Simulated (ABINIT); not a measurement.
# Converging GW for AgBr (Bromargyrite) in ABINIT

Wanted: a converged G0W0 gap of AgBr (Bromargyrite), or an estimate of the limit.

Method: PBE and many-body steps on it, plane waves, in ABINIT 10.8.3.

## Step 1: Set-up

The structure is cubic, space group Fm-3m (No. 225). The conventional cell has a = 5.774 Å, b = 5.774 Å, c = 5.774 Å, α = 90.00°, β = 90.00°, γ = 90.00°. Nearest to Ag lie 6 Br at 2.89 Å. Nearest to Br lie 6 Ag at 2.89 Å. Farther neighbours and most contacts between anions are not listed.

Structure file:

```cif
data_structure
_symmetry_space_group_name_H-M 'P 1'
_symmetry_Int_Tables_number 1
_cell_length_a 4.0832
_cell_length_b 4.0832
_cell_length_c 4.0832
_cell_angle_alpha 60.000
_cell_angle_beta 60.000
_cell_angle_gamma 60.000
_cell_volume 48.14
loop_
_atom_site_label
_atom_site_type_symbol
_atom_site_fract_x
_atom_site_fract_y
_atom_site_fract_z
_atom_site_occupancy
Ag1 Ag 0.00000 0.00000 0.00000 1
Br2 Br 0.50000 0.50000 0.50000 1
```

The cell and positions come from the Crystallography Open Database and are kept as given unless a step says otherwise.

## Step 2: Empty states on the mesh, 6×6×6 mesh, 330 bands

This step: ABINIT 10.8.3; DFT, PBE, plane waves, norm-conserving pseudopotentials.

The sums over transitions need many empty states on a uniform mesh; this step solves for them.

The input, run.abi:

```
acell 3*1.0 Angstrom
rprim 
  0.000000000000 2.887250000000 2.887250000000
  2.887250000000 0.000000000000 2.887250000000
  2.887250000000 2.887250000000 0.000000000000
ntypat 2
znucl 47 35
natom 2
typat 1 2
xred 
  0.000000000000 0.000000000000 0.000000000000
  0.500000000000 0.500000000000 0.500000000000
pp_dirpath "pseudos"
pseudos "Ag.upf, Br.upf"
ecut 37
ngkpt 6 6 6
nshiftk 1
shiftk 0 0 0
kptopt 1
chksymbreak 0
irdden 1
istwfk *1
nband 330
prtvol 0
optdriver 6
gwr_task "HDIAGO"
paral_kgb 0
occopt 1
indata_prefix "in"
outdata_prefix "out"
tmpdata_prefix "tmp"
```

Launch:

```bash
OMP_NUM_THREADS=1 mpirun -n 8 abinit run.abi > log
```

The program printed:

```text
.Version 10.8.3 of ABINIT. v10.8.2 released Aug 2026.

 Symmetries : space group Fm -3 m (#225); Bravais cF (face-center cubic)
[... echo of the input left out ...]
== DATASET  1 ==================================================================
-   mpi_nproc: 8, omp_nthreads: 1 (-1 if OMP is not activated)

--- !DatasetInfo
iteration_state: {dtset: 1, }
dimensions: {natom: 2, nkpt: 16, mband: 330, nsppol: 1, nspinor: 1, nspden: 1, mpw: 3515, }
cutoff_energies: {ecut:  37.0, pawecutdg:  -1.0, }
[...]
Indirect band gap semiconductor
 Fundamental gap:     0.676 (eV)
   VBM:     4.662 (eV) at k: [ 5.0000E-01,  0.0000E+00,  0.0000E+00]
   CBM:     5.338 (eV) at k: [ 0.0000E+00,  0.0000E+00,  0.0000E+00]
 Direct gap:         2.544 (eV) at k: [ 0.0000E+00,  0.0000E+00,  0.0000E+00]

== END DATASET(S) ==============================================================
================================================================================

 -outvars: echo values of variables after computation  --------
           etotal      0.0000000000E+00
            nband         330
             nkpt          16
          spgroup         225
 [... the other variables as echoed above ...]

 Calculation completed.
```

The job ended after 59 s (8 MPI ranks of Arm Neoverse V2, shared host; peak memory 5.8 GiB; 7.9 min of CPU time).

Numbers from this step:

```
gap                                                           : 0.6764 eV
k of the valence top                                          : 0.5, 0, 0
k of the conduction bottom                                    : 0, 0, 0
least direct gap                                              : 2.544 eV
k points computed                                             : 16
lowest point of the top converged band, above the valence top : 186.8742 eV
```

On this mesh the gap is 0.676 eV.

The density comes from a self-consistent run that is not shown.

## Step 3: Screening, 6×6×6 mesh, 51 bands, screening to 95.2 eV

The RPA dielectric matrix is built and inverted for each q.

This step: RPA screening on PBE, plane waves, norm-conserving pseudopotentials.

run.abi, as its differences from that of step 2:

```diff
@@ -20,10 +20,11 @@
 chksymbreak 0
-irdden 1
 istwfk *1
-nband 330
-prtvol 0
-optdriver 6
-gwr_task "HDIAGO"
-paral_kgb 0
 occopt 1
+irdwfk 1
+optdriver 3
+nband 51
+ecuteps 3.5
+inclvkb 2
+awtr 1
+symchi 1
 indata_prefix "in"
```

The program printed:

```text
.Version 10.8.3 of ABINIT. v10.8.2 released Aug 2026.

 Symmetries : space group Fm -3 m (#225); Bravais cF (face-center cubic)
[... echo of the input left out ...]
== DATASET  1 ==================================================================
-   mpi_nproc: 8, omp_nthreads: 1 (-1 if OMP is not activated)

--- !DatasetInfo
iteration_state: {dtset: 1, }
dimensions: {natom: 2, nkpt: 16, mband: 51, nsppol: 1, nspinor: 1, nspden: 1, mpw: 3515, }
cutoff_energies: {ecut:  37.0, pawecutdg:  -1.0, }
electrons: {nelect:   2.60000000E+01, charge:   0.00000000E+00, occopt:   1.00000000E+00, tsmear:   1.00000000E-02, }

 SCREENING: Calculation of the susceptibility and dielectric matrices

 Based on a program developped by R.W. Godby, V. Olevano, G. Onida, and L. Reining.
 Incorporated in ABINIT by V. Olevano, G.-M. Rignanese, and M. Torrent.
.Using double precision arithmetic ; gwpc =  8

[... cell and pseudopotentials left out ...]
--------------------------------------------------------------------------------

 ==== K-mesh for the wavefunctions ====
 Number of points in the irreducible wedge :    16
[... list of points left out ...]
 Together with 48 symmetry operations and time-reversal symmetry
 yields   216 points in the full Brillouin Zone.

 ==== Q-mesh for the screening function ====
 Number of points in the irreducible wedge :    16
[... list of points left out ...]
 Together with 48 symmetry operations and time-reversal symmetry
 yields   216 points in the full Brillouin Zone.

 setmesh: FFT mesh size selected  =    27x   27x   27
          total number of points  =        19683

 vcoul_init : cutoff-mode = AUXILIARY_FUNCTION
 q-points for optical limit:   1
     1)      0.000010    0.000020    0.000030

- screening: taking advantage of time-reversal symmetry
- Maximum band index for partially occupied states nbvw = 13
- Remaining bands to be divided among processors   nbcw = 38
- Number of bands treated by each node ~4

 Number of electrons calculated from density =   26.0000; Expected =   26.0000
 average of density, n =  0.080038
 r_s =    1.4395
 omega_plasma =   27.2899 [eV]

 calculating chi0 at frequencies [eV] :
  1    0.000000E+00    0.000000E+00
  2    0.000000E+00    2.728993E+01

--------------------------------------------------------------------------------
  q-point number  1        q = ( 0.000000, 0.000000, 0.000000) [r.l.u.]
--------------------------------------------------------------------------------
[... chi0 elements left out ...]
 For q-point:  0.000010 0.000020 0.000030
  dielectric constant =   5.9655
  dielectric constant without local fields =   6.4519

  Average fulfillment of the sum rule on Im[epsilon] for q-point    1 :     41.79  [%]
[... wings left out ...]
  q-point number  2        q = ( 0.166667, 0.000000, 0.000000) [r.l.u.]
--------------------------------------------------------------------------------
[... chi0 elements left out ...]
  Average fulfillment of the sum rule on Im[epsilon] for q-point    2 :     63.31  [%]

 [... 14 further q-points ...]
```

Wall time 24 s (8 MPI ranks); peak memory 1.6 GiB; 3.2 min of CPU time.

This step gave:

* ε∞ with local fields, on this mesh, along the program's q direction: 5.965
* the same without local fields: 6.452
* plasma frequency: 27.29 eV
* plane waves in the screening matrix: 113

Local fields lower ε∞ by 8 %.

## Step 4: 51 bands, 95.2 eV

The self-energy is evaluated for the states that the input lists, and the levels follow from it, in one-shot runs by the linearised quasiparticle equation.

This step: G0W0 on PBE, plane waves, norm-conserving pseudopotentials.

run.abi, as its differences from that of step 3:

```diff
@@ -23,8 +23,17 @@
 irdwfk 1
-optdriver 3
+optdriver 4
 nband 51
+gwcalctyp 0
+ecutsigx 37
+symsigma 1
+nkptgw 2
+kptgw 
+  0.5000000000 0.0000000000 0.0000000000
+  0.0000000000 0.0000000000 0.0000000000
+bdgw 
+  12 15
+  11 17
 ecuteps 3.5
-inclvkb 2
-awtr 1
-symchi 1
+irdscr 1
+ppmodel 1
 indata_prefix "in"
```

The program printed:

```text
.Version 10.8.3 of ABINIT. v10.8.2 released Aug 2026.

 Symmetries : space group Fm -3 m (#225); Bravais cF (face-center cubic)
[... echo of the input left out ...]
== DATASET  1 ==================================================================
-   mpi_nproc: 8, omp_nthreads: 1 (-1 if OMP is not activated)

--- !DatasetInfo
iteration_state: {dtset: 1, }
dimensions: {natom: 2, nkpt: 16, mband: 51, nsppol: 1, nspinor: 1, nspden: 1, mpw: 3515, }
cutoff_energies: {ecut:  37.0, pawecutdg:  -1.0, }
electrons: {nelect:   2.60000000E+01, charge:   0.00000000E+00, occopt:   1.00000000E+00, tsmear:   1.00000000E-02, }

 SIGMA: Calculation of the GW corrections

 Based on a program developped by R.W. Godby, V. Olevano, G. Onida, and L. Reining.
 Incorporated in ABINIT by V. Olevano, G.-M. Rignanese, and M. Torrent.
.Using double precision arithmetic ; gwpc =  8

[... cell and pseudopotentials left out ...]
--------------------------------------------------------------------------------

 ==== K-mesh for the wavefunctions ====
 Number of points in the irreducible wedge :    16
[... list of points left out ...]
 Together with 48 symmetry operations and time-reversal symmetry
 yields   216 points in the full Brillouin Zone.

 ==== Q-mesh for screening function ====
 Number of points in the irreducible wedge :    16
[... list of points left out ...]
 Together with 48 symmetry operations and time-reversal symmetry
 yields   216 points in the full Brillouin Zone.

 vcoul_init : cutoff-mode = AUXILIARY_FUNCTION
 q-points for optical limit:   1
     1)      0.000010    0.000020    0.000030
 setmesh: FFT mesh size selected  =    45x   45x   45
          total number of points  =        91125

 Number of electrons calculated from density =   26.0000; Expected =   26.0000
 average of density, n =  0.080038
 r_s =    1.4395
 omega_plasma =   27.2899 [eV]

 === KS Band Gaps ===
  >>>> For spin  1
   Minimum direct gap =   2.5442 [eV], located at k-point      :   0.0000  0.0000  0.0000
   Fundamental gap    =   0.6764 [eV], Top of valence bands at :   0.5000  0.0000  0.0000
                                       Bottom of conduction at :   0.0000  0.0000  0.0000
 SIGMA fundamental parameters:
 PLASMON POLE MODEL  1
 number of plane-waves for SigmaX                 3479
 number of plane-waves for SigmaC and W            113
 number of plane-waves for wavefunctions          3479
 number of bands                                    51
 number of independent spin polarizations            1
 number of spinorial components                      1
 number of k-points in IBZ                          16
 number of q-points in IBZ                          16
 number of symmetry operations                      48
 number of k-points in BZ                          216
 number of q-points in BZ                          216
 number of frequencies for dSigma/dE                 9
 frequency step for dSigma/dE [eV]                0.25
 number of omega for Sigma on real axis              0
 max omega for Sigma on real axis  [eV]           0.00
 zcut for avoiding poles [eV]                     0.10

 EPSILON^-1 parameters (SCR file):
 dimension of the eps^-1 matrix on file            113
 dimension of the eps^-1 matrix used               113
 number of plane-waves for wavefunctions          3479
 number of bands                                    51
 number of q-points in IBZ                          16
 number of frequencies                               2
 number of real frequencies                          1
 number of imag frequencies                          1

 matrix elements of self-energy operator (all in [eV])

 Perturbative Calculation

--- !SelfEnergy_ee
iteration_state: {dtset: 1, }
kpoint     : [   0.500,    0.000,    0.000, ]
spin       : 1
KS_gap     :    3.789
QP_gap     :    4.491
Delta_QP_KS:    0.701
data: !SigmaeeData |
     Band     E0 <VxcDFT>   SigX SigC(E0)      Z dSigC/dE  Sig(E)    E-E0       E
       12   4.662 -19.753 -24.007   3.799   0.798  -0.253 -20.116  -0.364   4.298
       13   4.662 -19.753 -24.007   3.799   0.798  -0.253 -20.116  -0.364   4.298
       14   8.451  -8.739  -4.786  -3.547   0.833  -0.200  -8.401   0.338   8.789
       15  11.151 -13.265  -7.277  -4.458   0.799  -0.251 -12.042   1.223  12.374

--- !SelfEnergy_ee
iteration_state: {dtset: 1, }
kpoint     : [   0.000,    0.000,    0.000, ]
spin       : 1
KS_gap     :    2.544
QP_gap     :    3.594
Delta_QP_KS:    1.050
data: !SigmaeeData |
     Band     E0 <VxcDFT>   SigX SigC(E0)      Z dSigC/dE  Sig(E)    E-E0       E
       11   2.794 -13.184 -16.650   2.832   0.797  -0.255 -13.689  -0.505   2.289
       12   2.794 -13.184 -16.650   2.832   0.797  -0.255 -13.689  -0.505   2.289
       13   2.794 -13.184 -16.650   2.832   0.797  -0.255 -13.689  -0.505   2.289
       14   5.338 -10.527  -6.644  -3.225   0.828  -0.208  -9.982   0.545   5.883
       15  14.594 -11.302  -6.464  -3.960   0.818  -0.223 -10.584   0.718  15.312
       16  14.594 -11.302  -6.464  -3.960   0.818  -0.223 -10.584   0.718  15.312
       17  14.594 -11.302  -6.464  -3.960   0.818  -0.223 -10.584   0.718  15.312

== END DATASET(S) ==============================================================
================================================================================

 -outvars: echo values of variables after computation  --------
           etotal      0.0000000000E+00
            nband          51
             nkpt          16
          spgroup         225
 [... the other variables as echoed above ...]

 Calculation completed.
```

Elapsed: 3.9 s, on 8 MPI ranks; peak memory 1.3 GiB.

Numbers from this step:

```
G0W0 gap on the points computed              : 1.585 eV
starting gap on the mesh                     : 0.6764 eV
k of the valence top                         : 0.5, 0, 0
k of the conduction bottom                   : 0, 0, 0
Z at the valence top                         : 0.798
Z at the conduction bottom                   : 0.828
least direct G0W0 gap on the computed points : 3.594 eV
```

The gap on the mesh goes from 0.68 eV to 1.58 eV, a correction of +0.91 eV.

## Step 5: Screening, 6×6×6 mesh, 139 bands, screening to 176.9 eV

This step: RPA screening on PBE, plane waves, norm-conserving pseudopotentials.

run.abi, as its differences from that of step 4:

```diff
@@ -23,17 +23,8 @@
 irdwfk 1
-optdriver 4
-nband 51
-gwcalctyp 0
-ecutsigx 37
-symsigma 1
-nkptgw 2
-kptgw 
-  0.5000000000 0.0000000000 0.0000000000
-  0.0000000000 0.0000000000 0.0000000000
-bdgw 
-  12 15
-  11 17
-ecuteps 3.5
-irdscr 1
-ppmodel 1
+optdriver 3
+nband 139
+ecuteps 6.5
+inclvkb 2
+awtr 1
+symchi 1
 indata_prefix "in"
```

The program printed:

```text
.Version 10.8.3 of ABINIT. v10.8.2 released Aug 2026.

 Symmetries : space group Fm -3 m (#225); Bravais cF (face-center cubic)
[... echo of the input left out ...]
== DATASET  1 ==================================================================
-   mpi_nproc: 8, omp_nthreads: 1 (-1 if OMP is not activated)

--- !DatasetInfo
iteration_state: {dtset: 1, }
dimensions: {natom: 2, nkpt: 16, mband: 139, nsppol: 1, nspinor: 1, nspden: 1, mpw: 3515, }
cutoff_energies: {ecut:  37.0, pawecutdg:  -1.0, }
electrons: {nelect:   2.60000000E+01, charge:   0.00000000E+00, occopt:   1.00000000E+00, tsmear:   1.00000000E-02, }

 SCREENING: Calculation of the susceptibility and dielectric matrices

 Based on a program developped by R.W. Godby, V. Olevano, G. Onida, and L. Reining.
 Incorporated in ABINIT by V. Olevano, G.-M. Rignanese, and M. Torrent.
.Using double precision arithmetic ; gwpc =  8

[... cell and pseudopotentials left out ...]
--------------------------------------------------------------------------------

 ==== K-mesh for the wavefunctions ====
 Number of points in the irreducible wedge :    16
[... list of points left out ...]
 Together with 48 symmetry operations and time-reversal symmetry
 yields   216 points in the full Brillouin Zone.

 ==== Q-mesh for the screening function ====
 Number of points in the irreducible wedge :    16
[... list of points left out ...]
 Together with 48 symmetry operations and time-reversal symmetry
 yields   216 points in the full Brillouin Zone.

 setmesh: FFT mesh size selected  =    30x   30x   30
          total number of points  =        27000

 vcoul_init : cutoff-mode = AUXILIARY_FUNCTION
 q-points for optical limit:   1
     1)      0.000010    0.000020    0.000030

- screening: taking advantage of time-reversal symmetry
- Maximum band index for partially occupied states nbvw = 13
- Remaining bands to be divided among processors   nbcw = 126
- Number of bands treated by each node ~15

 Number of electrons calculated from density =   26.0000; Expected =   26.0000
 average of density, n =  0.080038
 r_s =    1.4395
 omega_plasma =   27.2899 [eV]

 calculating chi0 at frequencies [eV] :
  1    0.000000E+00    0.000000E+00
  2    0.000000E+00    2.728993E+01

--------------------------------------------------------------------------------
  q-point number  1        q = ( 0.000000, 0.000000, 0.000000) [r.l.u.]
--------------------------------------------------------------------------------
[... chi0 elements left out ...]
 For q-point:  0.000010 0.000020 0.000030
  dielectric constant =   5.9615
  dielectric constant without local fields =   6.4946

  Average fulfillment of the sum rule on Im[epsilon] for q-point    1 :     75.10  [%]
[... wings left out ...]
  q-point number  2        q = ( 0.166667, 0.000000, 0.000000) [r.l.u.]
--------------------------------------------------------------------------------
[... chi0 elements left out ...]
  Average fulfillment of the sum rule on Im[epsilon] for q-point    2 :     89.02  [%]

 [... 14 further q-points ...]
```

Elapsed: 2 min, on 8 MPI ranks; peak memory 2.7 GiB; 16 min of CPU time.

Numbers from this step:

| Quantity | Value |
| --- | --- |
| ε∞ with local fields, on this mesh, along the program's q direction | 5.962 |
| the same without local fields | 6.495 |
| plasma frequency | 27.29 eV |
| plane waves in the screening matrix | 259 |

(Continued in part 2 of 2.)

[Paths, hosts, dates, memory and timing lines, banners, echoed tables and standing remarks are left out of the program output.]

[Logs are printed without paths, hosts, clocks, repeated set-up lines and the standing remarks that a program may print on its own settings, such as how far it seeks lower states.]

[Runs of the session that timed out or met a known fault of the program may be left out.]

[Hosts, paths, dates, database ids (printed as entryN), source tags and the programs' standing remarks are cut or masked in the printed files.]

[G0W0 gaps are taken among the corrected bands and points alone; a level outside them can change the order at an edge.]

[Where the unnamed code stands beside ABINIT at settings called matched, ABINIT's density can come from a denser mesh and the files from another edition; pairs whose starting gaps differed by over 0.03 eV were left out, so agreement reads better than it is.]
